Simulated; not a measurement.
# AlP: converging an optical spectrum

Which mesh, basis and number of bands does the spectrum of AlP need?

Program: an electronic-structure code. Level of theory: DFT, PBE, plane-wave PAW, default files, scalar-relativistic, independent-particle optical response without local fields. Results are calculated unless marked as measured.

The database entry behind the starting cell differs from later determinations by our own check (0.1 to 0.3 % short, probably kX units), so it need not match the best structure at ambient conditions.

### Step 1. The starting structure

It takes space group F-43m (No. 216, cubic). Conventional cell: a = 5.451 Å, b = 5.451 Å, c = 5.451 Å, α = 90.00°, β = 90.00°, γ = 90.00°. Nearest to P lie 4 Al at 2.36 Å. Al has 4 P at 2.36 Å nearest. Farther neighbours are not listed.

### Step 2. Ground state and bands

The self-consistent density comes first; it also tells whether there is a gap, which decides the occupations and the need for a Drude term.

input.yaml reads:

```yaml
crystal:
  lattice:
    - [0.0, 2.7255, 2.7255]
    - [2.7255, 0.0, 2.7255]
    - [2.7255, 2.7255, 0.0]
  atoms:
    - { symbol: P, position: [0.75, 0.75, 0.75] }
    - { symbol: Al, position: [0.0, 0.0, 0.0] }
kpoints:
  mp_grid: { grid: [7, 7, 7] }
  band_path:
    path:
      - [[0.0, 0.0, 0.0], [0.5, 0.0, 0.5], [0.5, 0.25, 0.75], [0.375, 0.375, 0.75], [0.0, 0.0, 0.0], [0.5, 0.5, 0.5], [0.625, 0.25, 0.625], [0.5, 0.25, 0.75], [0.5, 0.5, 0.5], [0.375, 0.375, 0.75]]
      - [[0.625, 0.25, 0.625], [0.5, 0.0, 0.5]]
    npoints: 5
scf:
  occupations: { method: fermi_dirac, width: 0.05 }
  n_extra_bands: 6
hamiltonian:
  xc: pbe
  pseudopotentials: { kind: paw }
output:
  forces: true
  stress: true
  populations: true
  write_bands: true
```

Started as:

```console
> dft run input.yaml --threads 4 --pin off --max-ram 8192MiB --backend cpu --events-out ev --progress --plain --runs-dir out
```

Log:

```text
[...]
Crystal: 2 atoms, lattice volume = 40.492 Å³
Basis set: ecut = 420 eV, 749 PW (Γ), exchange–correlation on 54×54×54 points (8 copies of the dense FFT grid, shifted against one another)
Bands: 10, of which v1, the nominal top of the filled ones, is band 4 counted from 1 (3 counted from 0)
[...]
Space group: F-43m (ITA 216), of the structure as read, at distance tolerance 3.4e-5 Å
k-points: 20 of 343 (time reversal used)
[...]
preconditioner: auto → none  [insulator: Δε(μ)=1.686 eV  Ē_g=11.510 eV  σ=0.050 eV  W_gap=1.00  n_scr=8 (ndim 8)  ℏωp=16.5 eV  f_vac=0.000  D(μ)=0.00/eV (n_scr^D=0)  ε∞_Penn≈3.1]
[...]
SCF 1 converged in 6 iterations: F = -1294.430775 eV  dr2 = 2.20e-9
[...]
SCF converged after 6 iterations
Free energy (F): -1294.430775 eV
[...]
Fermi energy:    5.931066 eV
[...]
```

Elapsed: 0.8 s, on 4 threads of Arm Neoverse V1, shared host; peak memory 0.28 GiB; 2.4 s of CPU time.

There is a gap, 1.57 eV on the path, so no carriers' term is needed. The cell is left with a pressure of 2.8 GPa, as it stands unrelaxed at this level.

### Step 3. Spectrum

The spectrum is a sum over vertical transitions between filled and empty bands at the fixed density, so many empty bands are needed.

input.yaml, the sections that differ from step 2:

```yaml
kpoints:
  mp_grid: { grid: [7, 7, 7] }
scf:
  occupations: { method: fixed }
output:
  optics:
    e_range: [0, 15]
    de: 0.05
    sigma: 0.15
    nscf_kmesh: { grid: [10, 10, 10] }
    bands: { spectra_wanted_up_to: 15 }
# crystal, hamiltonian: as in step 2
```

Log:

```text
[...]
Crystal: 2 atoms, lattice volume = 40.492 Å³
Basis set: ecut = 420 eV, 749 PW (Γ)
Bands: 8, of which v1, the nominal top of the filled ones, is band 4 counted from 1 (3 counted from 0)
[...]
k-points: 20 of 343 (time reversal used)
[...]
SCF 1 converged in 7 iterations: F = -1294.430770 eV  dr2 = 4.81e-12
[...]
SCF converged after 7 iterations
Free energy (F): -1294.430770 eV
[...]
Fermi energy:    5.093856 eV
[...]
(head of the table of spectra)
# eps_inf(xx yy zz) = 8.706127 8.706127 8.706127
# eps_inf_bands = all
# eps_inf_summed_bands(xx yy zz) = 8.696436 8.696436 8.696436
# eps_inf_completed(xx yy zz) = 8.706127 8.706127 8.706127
# k_sum = mesh_cells
# eps2_relative_error = 0.0010
# eps_inf_relative_error = 0.0037
# f_sum_n_eff(xx yy zz) = 7.005732 7.005732 7.005732 of n_electrons = 8.000000
# f_sum_n_eff_momentum_only(xx yy zz) = 8.309074 8.309074 8.309074
# n_bands = 19
# n_bands_set_by = photon_energy
# valid_up_to_ev = 21.648674
# evaluated_top_ev = 37.200000
# all_electron_strengths = true
# band_completion = completed
# lanczos_steps = 7
# wanted_up_to_ev = 15.000000
# change_inside_cells = 0.0001 (estimated)
```

Elapsed: 4.2 s, on 4 threads; peak memory 0.41 GiB; 15 s of CPU time.

The Im ε, any direction by photon energy; read off at these points:

| photon energy (eV) | Im ε, any direction |
| --- | --- |
| 3.0 | 7.1e-5 |
| 3.5 | 1.04 |
| 4.0 | 16.8 |
| 4.5 | 37.6 |
| 5.0 | 16.0 |
| 5.5 | 17.0 |
| 6.0 | 9.91 |
| 6.5 | 7.10 |
| 7.0 | 5.16 |
| 7.5 | 3.88 |
| 8.0 | 3.14 |
| 8.5 | 2.38 |
| 9.0 | 2.07 |
| 9.5 | 1.52 |
| 10.0 | 1.25 |
| 10.5 | 1.00 |
| 11.0 | 0.730 |
| 11.5 | 0.549 |
| 12.0 | 0.519 |
| 12.5 | 0.452 |
| 13.0 | 0.354 |
| 13.5 | 0.301 |
| 14.0 | 0.258 |
| 14.5 | 0.256 |
| 15.0 | 0.255 |

### Step 4. K-mesh of the sum at mesh points

A plain sum over mesh points converges slowly, because sharp features of the joint density of states are sampled at few places.

input.yaml, as its differences from that of step 3:

```diff
@@ -20,3 +20,4 @@
     sigma: 0.15
-    nscf_kmesh: { grid: [10, 10, 10] }
+    nscf_kmesh: { grid: [4, 4, 4] }
+    kdotp_interpolation: "off"
     bands: { spectra_wanted_up_to: 15 }
```

The other runs of the series differ from it in this setting alone.

| k-mesh of the sum at mesh points | electronic dielectric constant ε∞, mean over x, y and z (by symmetry where fewer were run) | against the last (%) | curve against the last (%) | time | memory (GiB) |
| --- | --- | --- | --- | --- | --- |
| 4×4×4 | 12.15 | +39.51 | 88.0 | 1.3 s | 0.26 |
| 6×6×6 | 9.552 | +9.70 | 45.5 | 1.5 s | 0.26 |
| 8×8×8 | 8.915 | +2.39 | 34.4 | 1.7 s | 0.27 |
| 10×10×10 | 8.757 | +0.57 | 23.3 | 2.1 s | 0.28 |
| 14×14×14 | 8.709 | +0.03 | 12.7 | 3.2 s | 0.32 |
| 19×19×19 | 8.707 | +0.00 | 0.0 | 5.6 s | 0.39 |

The curve's departure is the area between Im ε of a run and of the last, over the area under the last, as far as both reach. Times are for 4 threads of Arm Neoverse V1, shared host.

The Im ε has structure finer than the step of the table below, so its rows give means over 0.5 eV, whole bins alone (the curve runs from 0 to 15 eV). Peaks (eV: height): 4×4×4 3.75: 53.2, 4.35: 72.1, 5.60: 34.9; 10×10×10 4.50: 36.1, 5.05: 21.7; 19×19×19 4.60: 38.5.

The runs together. Im ε against photon energy; means over each step:

| photon energy (eV) | 4×4×4 | 10×10×10 | 19×19×19 |
| --- | --- | --- | --- |
| 2.5 | 0 | 0 | 0 |
| 3.0 | 0.808 | 0.0520 | 0.00810 |
| 3.5 | 26.2 | 4.17 | 2.21 |
| 4.0 | 30.8 | 17.2 | 17.3 |
| 4.5 | 52.6 | 29.2 | 33.2 |
| 5.0 | 2.99 | 17.7 | 16.5 |
| 5.5 | 22.3 | 18.1 | 15.4 |
| 6.0 | 1.40 | 9.83 | 10.2 |
| 6.5 | 0.979 | 6.97 | 7.40 |
| 7.0 | 3.58 | 3.60 | 4.88 |
| 7.5 | 1.43 | 4.16 | 4.20 |
| 8.0 | 2.53 | 3.79 | 2.95 |
| 8.5 | 4.44 | 2.93 | 2.59 |
| 9.0 | 3.66 | 1.26 | 1.98 |
| 9.5 | 3.19 | 2.03 | 1.42 |
| 10.0 | 1.69 | 0.855 | 1.40 |
| 10.5 | 0.860 | 1.20 | 0.901 |
| 11.0 | 0.627 | 0.702 | 0.817 |
| 11.5 | 0.668 | 0.450 | 0.524 |
| 12.0 | 0.389 | 0.621 | 0.498 |
| 12.5 | 0.185 | 0.520 | 0.458 |
| 13.0 | 0.382 | 0.338 | 0.376 |
| 13.5 | 0.241 | 0.255 | 0.268 |
| 14.0 | 0.152 | 0.198 | 0.292 |
| 14.5 | 0.0712 | 0.275 | 0.242 |

From 10×10×10 on, the result stays within 1 % of the last run, at 37 % of its time. The curve still moves by 13 % between the last two runs.

### Step 5. K-mesh with k·p interpolation

Interpolation inside the mesh's cells should converge on much coarser meshes.

input.yaml, as its differences from that of step 4:

```diff
@@ -21,3 +21,2 @@
     nscf_kmesh: { grid: [4, 4, 4] }
-    kdotp_interpolation: "off"
     bands: { spectra_wanted_up_to: 15 }
```

The other runs of the series differ from it in this setting alone.

| k-mesh with k·p interpolation | electronic dielectric constant ε∞, mean over x, y and z (by symmetry where fewer were run) | against the last (%) | main peak (eV) | curve against the last (%) | time | memory (GiB) |
| --- | --- | --- | --- | --- | --- | --- |
| 4×4×4 | 8.705 | -0.01 | 4.53 | 0.3 | 1.5 s | 0.35 |
| 6×6×6 | 8.706 | -0.01 | 4.52 | 0.1 | 2.1 s | 0.36 |
| 8×8×8 | 8.706 | -0.00 | 4.52 | 0.0 | 2.8 s | 0.38 |
| 10×10×10 | 8.706 | -0.00 | 4.52 | 0.0 | 4.2 s | 0.41 |
| 16×16×16 | 8.706 | +0.00 | 4.52 | 0.0 | 6.7 s | 0.52 |

Times are for 4 threads of Arm Neoverse V1, shared host.

The runs together. Im ε against photon energy; read off at these points:

| photon energy (eV) | 4×4×4 | 8×8×8 = 16×16×16 |
| --- | --- | --- |
| 3.0 | 1.0e-4 | 6.8e-5 |
| 3.5 | 1.05 | 1.04 |
| 4.0 | 16.8 | 16.8 |
| 4.5 | 37.5 | 37.6 |
| 5.0 | 16 | 16.0 |
| 5.5 | 17.1 | 17.0 |
| 6.0 | 9.93 | 9.91 |
| 6.5 | 7.11 | 7.10 |
| 7.0 | 5.19 | 5.16 |
| 7.5 | 3.89 | 3.88 |
| 8.0 | 3.13 | 3.14 |
| 8.5 | 2.43 | 2.38 |
| 9.0 | 2.08 | 2.07 |
| 9.5 | 1.50 | 1.52 |
| 10.0 | 1.27 | 1.25 |
| 10.5 | 1.000 | 1.00 |
| 11.0 | 0.727 | 0.730 |
| 11.5 | 0.555 | 0.549 |
| 12.0 | 0.516 | 0.519 |
| 12.5 | 0.451 | 0.451 |
| 13.0 | 0.354 | 0.354 |
| 13.5 | 0.302 | 0.301 |
| 14.0 | 0.260 | 0.259 |
| 14.5 | 0.257 | 0.256 |
| 15.0 | 0.255 | 0.255 |

Even the cheapest run, 4×4×4, lies within 1 % of the last. The whole curve is within 5 % from 4×4×4 on.

### Step 6. Number of bands

Each empty band adds transitions at higher energy and a little to the static response.

input.yaml, as its differences from that of step 5:

```diff
@@ -20,3 +20,3 @@
     sigma: 0.15
-    nscf_kmesh: { grid: [4, 4, 4] }
-    bands: { spectra_wanted_up_to: 15 }
+    nscf_kmesh: { grid: [10, 10, 10] }
+    bands: { spectra_wanted_up_to: 6 }
```

The other runs of the series differ from it in this setting alone.

| number of bands | ε∞ from the summed bands alone | against the last (%) | main peak (eV) | time | memory (GiB) |
| --- | --- | --- | --- | --- | --- |
| 11 bands | 8.674 | -0.33 | 4.52 | 2.9 s | 0.35 |
| 14 bands | 8.69 | -0.15 | 4.52 | 3.5 s | 0.38 |
| 19 bands | 8.696 | -0.08 | 4.52 | 4.2 s | 0.41 |
| 27 bands | 8.7 | -0.04 | 4.52 | 5.2 s | 0.45 |
| 44 bands | 8.703 | +0.00 | 4.52 | 8.2 s | 0.52 |

Times are for 4 threads of Arm Neoverse V1, shared host.

The runs together. The Im ε, 11 bands = 19 bands = 44 bands by photon energy; read off at these points:

| photon energy (eV) | Im ε, 11 bands = 19 bands = 44 bands |
| --- | --- |
| 3.00 | 7.1e-5 |
| 3.20 | 0.0161 |
| 3.40 | 0.311 |
| 3.60 | 3.02 |
| 3.80 | 10.3 |
| 4.00 | 16.8 |
| 4.20 | 24.0 |
| 4.40 | 34.0 |
| 4.50 | 37.6 |
| 4.60 | 36.0 |
| 4.80 | 23.3 |
| 5.00 | 16.0 |
| 5.20 | 13.1 |
| 5.40 | 14.7 |
| 5.55 | 17.4 |
| 5.60 | 17.0 |
| 5.80 | 12.7 |
| 6.00 | 9.91 |
| 6.20 | 8.54 |
| 6.40 | 7.63 |
| 6.60 | 6.61 |
| 6.80 | 5.77 |

Even the cheapest run, 11 bands, lies within 1 % of the last. With the program's estimate for the higher bands added, the runs give 8.706 to 8.708, so the estimate removes most of this error.

### Step 7. Basis size

The basis has to describe filled and empty states alike.

input.yaml, as its differences from that of step 6:

```diff
@@ -15,2 +15,4 @@
   pseudopotentials: { kind: paw }
+basis:
+  ecutwfc: 230.0
 output:
@@ -21,2 +23,2 @@
     nscf_kmesh: { grid: [10, 10, 10] }
-    bands: { spectra_wanted_up_to: 6 }
+    bands: { spectra_wanted_up_to: 15 }
```

The other runs of the series differ from it in this setting alone.

| basis size | electronic dielectric constant ε∞, mean over x, y and z (by symmetry where fewer were run) | against the last (%) | main peak (eV) | curve against the last (%) | time | memory (GiB) |
| --- | --- | --- | --- | --- | --- | --- |
| 230 eV | 8.616 | -1.03 | 4.55 | 4.5 | 3 s | 0.38 |
| 290 eV | 8.698 | -0.09 | 4.53 | 0.7 | 3.3 s | 0.4 |
| 360 eV | 8.708 | +0.02 | 4.52 | 0.1 | 3.7 s | 0.4 |
| 420 eV | 8.706 | +0.00 | 4.52 | 0.0 | 4.2 s | 0.41 |
| 520 eV | 8.706 | +0.00 | 4.52 | 0.0 | 4.7 s | 0.42 |
| 670 eV | 8.706 | +0.00 | 4.52 | 0.0 | 6.3 s | 0.46 |

Times are for 4 threads of Arm Neoverse V1, shared host.

From 290 eV on, the result stays within 1 % of the last run, at 52 % of its time. The whole curve is within 5 % from 230 eV on.

### Step 8. K-mesh of the static perturbation run

This series holds local fields and the functional's kernel, unlike the sums above. Perturbation theory needs no empty bands, but the field response converges with the mesh more slowly than the energy.

input.yaml, the sections that differ from step 7:

```yaml
kpoints:
  mp_grid: { grid: [4, 4, 4] }
dielectric:
  field_mesh: kpoints
# crystal, scf, hamiltonian: as in step 7
# basis: removed
# output: removed
```

The other runs of the series differ from it in this setting alone.

| k-mesh of the static perturbation run | electronic dielectric constant ε∞, mean over x, y and z (by symmetry where fewer were run) | against the last (%) | time | memory (GiB) |
| --- | --- | --- | --- | --- |
| 4×4×4 | 7.038 | -12.52 | 0.86 s | 0.29 |
| 5×5×5 | 7.484 | -6.98 | 1.1 s | 0.29 |
| 7×7×7 | 7.897 | -1.85 | 2.2 s | 0.32 |
| 10×10×10 | 8.046 | +0.00 | 5.1 s | 0.42 |

Times are for 4 threads of Arm Neoverse V1, shared host.

The last two runs still differ by 1.9 %, so the k-mesh of the static perturbation run isn't converged to 1 % within this series.

### Step 9. Results

```json
{
 "k-mesh of the sum at mesh points": "10×10×10 (8.757, 2.1 s)",
 "k-mesh with k·p interpolation": "4×4×4 (8.705, 1.5 s)",
 "number of bands": "11 bands (8.674, 2.9 s)",
 "basis size": "290 eV (8.698, 3.3 s)",
 "k-mesh of the static perturbation run": "not converged (8.046, 5.1 s)"
}
```

What this shows: Settings that hold the static response within 1 %: k-mesh of the sum at mesh points: 10×10×10; basis size: 290 eV; number of bands (summed bands alone): 11 bands; k-mesh with k·p interpolation: 4×4×4. Not converged here: k-mesh of the static perturbation run. The static response is most sensitive to the k-mesh of the sum at mesh points, where the cheapest run is off by 39.5 %. For the whole curve within 5 %: k-mesh with k·p interpolation: 4×4×4; basis size: 230 eV. Converging each setting alone doesn't prove that they hold together. Convergence concerns the numerics only. In the base spectrum excitons and phonon-assisted transitions are missing, and so are local fields; PBE gaps are as a rule too small, which pulls the onset down and ε∞ up. In the base run ε includes the program's bounded estimate of what the bands above those summed add.

[Logs are printed without paths, hosts, clocks, repeated set-up lines and the standing remarks that a program may print on its own settings, such as how far it seeks lower states.]

[Hosts, paths, dates, database ids (printed as entryN), source tags and the programs' standing remarks are cut or masked in the printed files.]
